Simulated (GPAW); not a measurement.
VInO4 (Cmcm), O K edge of atom 5, with 1 V at 1.79 Å and 2 In at 2.16 Å (distorted trigonal planar, site symmetry m). Method: GPAW, LDA + U (V 4 eV), full core hole (charged cell), 12-atom cell with 5.2 Å between holes, 4×4×3 k points, dipole transitions, Gaussian full width 0.9 eV up to 4 eV, rising linearly to 3.5 eV at 25 eV.

```
In V O
1.0
     2.88250   -4.27100    0.00000
     2.88250    4.27100    0.00000
     0.00000    0.00000    6.59200
In V O
2 2 8
Cartesian
  0.0000 0.0000 3.2960
  0.0000 0.0000 0.0000
  2.8825 1.1738 4.9440
  2.8825 -1.1738 1.6480
  1.3876 -0.1819 1.6480
  4.3774 0.1819 4.9440
  1.3876 0.1819 4.9440
  4.3774 -0.1819 1.6480
  2.8825 -2.1329 3.0099
  2.8825 2.1329 6.3059
  2.8825 2.1329 3.5821
  2.8825 -2.1329 0.2861
```

Energy from the lowest empty level; a common scale on which the isotropic spectrum has a mean of 1 over the first 20 eV.

| E (eV) | curve 1 | curve 2 | curve 3 |
| --- | --- | --- | --- |
| -2.00 | 0.00 | 0.00 | 0.00 |
| -1.25 | 0.00 | 0.00 | 0.00 |
| -0.50 | 0.16 | 0.23 | 0.09 |
| 0.25 | 1.05 | 1.91 | 1.25 |
| 1.00 | 3.23 | 1.85 | 1.73 |
| 1.75 | 2.09 | 1.05 | 1.76 |
| 2.50 | 0.68 | 0.26 | 1.14 |
| 3.25 | 1.15 | 0.24 | 2.27 |
| 4.00 | 0.73 | 0.11 | 3.51 |
| 4.75 | 0.48 | 0.19 | 0.46 |
| 5.50 | 0.52 | 0.84 | 0.62 |
| 6.25 | 1.06 | 1.65 | 1.12 |
| 7.00 | 1.52 | 1.67 | 1.58 |
| 7.75 | 1.88 | 1.26 | 1.74 |
| 8.50 | 2.37 | 1.10 | 1.15 |
| 9.25 | 2.22 | 1.43 | 0.95 |
| 10.00 | 1.34 | 1.39 | 0.87 |
| 10.75 | 0.82 | 0.95 | 0.65 |
| 11.50 | 0.96 | 0.80 | 0.44 |
| 12.25 | 1.07 | 0.78 | 0.31 |
| 13.00 | 0.83 | 0.72 | 0.25 |
| 13.75 | 0.53 | 0.74 | 0.26 |
| 14.50 | 0.45 | 0.86 | 0.37 |
| 15.25 | 0.53 | 0.94 | 0.53 |
| 16.00 | 0.62 | 0.89 | 0.65 |
| 16.75 | 0.65 | 0.77 | 0.65 |
| 17.50 | 0.63 | 0.70 | 0.58 |
| 18.25 | 0.60 | 0.69 | 0.57 |
| 19.00 | 0.55 | 0.67 | 0.61 |
| 19.75 | 0.51 | 0.60 | 0.69 |
| 20.50 | 0.50 | 0.54 | 0.78 |
| 21.25 | 0.53 | 0.54 | 0.88 |
| 22.00 | 0.57 | 0.58 | 1.00 |
| 22.75 | 0.62 | 0.67 | 1.14 |
| 23.50 | 0.67 | 0.78 | 1.27 |
| 24.25 | 0.72 | 0.90 | 1.39 |
| 25.00 | 0.78 | 1.03 | 1.47 |
| 25.75 | 0.86 | 1.16 | 1.51 |
| 26.50 | 0.96 | 1.27 | 1.49 |
| 27.25 | 1.09 | 1.35 | 1.40 |
| 28.00 | 1.22 | 1.36 | 1.25 |
| 28.75 | 1.32 | 1.27 | 1.07 |
| 29.50 | 1.34 | 1.12 | 0.91 |
| 30.25 | 1.29 | 0.94 | 0.80 |
| 31.00 | 1.18 | 0.81 | 0.74 |
| 31.75 | 1.07 | 0.75 | 0.71 |

The curves are for the electric vector along different Cartesian axes of the cell as given, averaged over the symmetry-equivalent atoms. Which is which?

Curve 1: along x, main maxima 1.3 eV (3.78), 3.5 eV (1.29) and 8.8 eV (2.43). Curve 2: along y, main maxima 0.6 eV (2.21), 6.6 eV (1.75) and 9.6 eV (1.50). Curve 3: along z, main maxima 1.4 eV (2.06), 3.7 eV (4.15) and 7.5 eV (1.83). A K edge sees empty p states; the first features are O p mixed into the empty d states of the V neighbours, and the broad ones above probably into the cations' higher empty bands. Each direction probes the empty orbitals that point along it. The hole lies in one spin channel, while the script sums the empty states of both and takes the lower zero; where the two channels are split, this blurs and shifts the curve. The crystal has 2 inequivalent O sites and not all are shown here, while a measurement adds them all.

Measured cost of the runs behind these results (GPAW, LDA+U, spin-polarised, VInO4, 12 atoms, cutoff 500 eV), all on 4 MPI ranks of Arm Neoverse V2, shared host:

| run | k-mesh | spectrum's k-mesh | empty bands | core hole | wall time |
| --- | --- | --- | --- | --- | --- |
| SCF | 3×3×2 | – | – | – | 56 s |
| core-level spectrum | 3×3×3 | 4×4×3 | 109 | FCH | 3.7 min |

[Banner, clock and machine lines of the logs are left out without a mark of their own.]

[Logs are printed without paths, hosts, clocks, repeated set-up lines and the standing remarks that a program may print on its own settings, such as how far it seeks lower states.]

[Hosts, paths, dates, database ids (printed as entryN), source tags and the programs' standing remarks are cut or masked in the printed files.]

[Lists of maxima count a maximum above −3 eV only where it reaches 4 % of the highest in the window and stands out from its surroundings by 2 % of it (1.5 % where it reaches 55 %); shoulders and weaker maxima are passed over, and of the rest the first, up to two pre-edge ones and the few strongest are named.]
